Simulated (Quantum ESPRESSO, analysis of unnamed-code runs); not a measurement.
# Calculated records

## V_C (site 1) in SiC (P6_3mc): configuration coordinates (+2/+1) (Quantum ESPRESSO)

The cell holds 107 atoms: 54 Si and 53 C. Cell: a = 9.282 Å, b = 9.282 Å, c = 15.181 Å, α = 90.0°, β = 90.0°, γ = 120.0°. It derives from SiC. Nearest the centre at fractional (0.556, 0.444, 0.542): Si88 at 1.95 Å, Si100 at 1.95 Å, Si53 at 1.96 Å, Si51 at 2.03 Å, C94 at 3.07 Å, C47 at 3.07 Å, C106 at 3.07 Å, C11 at 3.07 Å. The cell carries charge +1.

* method: Quantum ESPRESSO plane-wave DFT, PBE, GBRV 1.5 PBE potentials; relaxation of all atoms of a defect supercell at fixed charge in a uniform background (and 2 further levels or steps)
* program: Quantum ESPRESSO 7.5 and analysis of the unnamed code runs 0.2.0
* settings of one run: cutoff 612.256 eV, 222 bands, potential files Si: si_pbe_v1.uspp.F.UPF, C: c_pbe_v1.2.uspp.F.UPF, valence Si: 4.0, C: 4.0 e, potential kinds Si: us, C: us
* cost: 10 runs, 54 min in all on 4 MPI ranks of Arm Neoverse V1, shared host (the runs of this entry)
* notes: The cell carries charge +1 in a uniform background. These are differences at fixed charge from uncorrected cell energies; ions beyond the cell can’t answer, so in an ionic host they are too small. No level is placed here, since that needs the host’s edges and a correction. Limits: one start from small random displacements, which can miss a deeper distorted minimum; one cell of 107 atoms at the zone centre, images 9.3 Å apart; that one point can miss the host’s band edges, so a level near an edge may be bound by the sampling alone; PBE makes the gap too small and tends to spread out bound carriers.
* ΔQ: 0.84 amu½ Å
* relaxation energy of charge plus 2: 0.25 eV
* relaxation energy of charge plus 1: 0.24 eV
* Huang–Rhys factor of charge plus 1: 4.5

The change of charge moves the atoms by ΔQ = 0.84 amu½ Å, and the cell's lattice takes up 0.25 eV (charge +2) and 0.24 eV (charge +1). From the minimum of charge +1 to that of charge +2 the largest moves are 0.06 to 0.07 Å, by 4 Si atoms, 1.9 to 2.0 Å from the defect's centre.

[Hosts, paths, dates, database ids (printed as entryN), source tags and the programs' standing remarks are cut or masked in the printed files.]
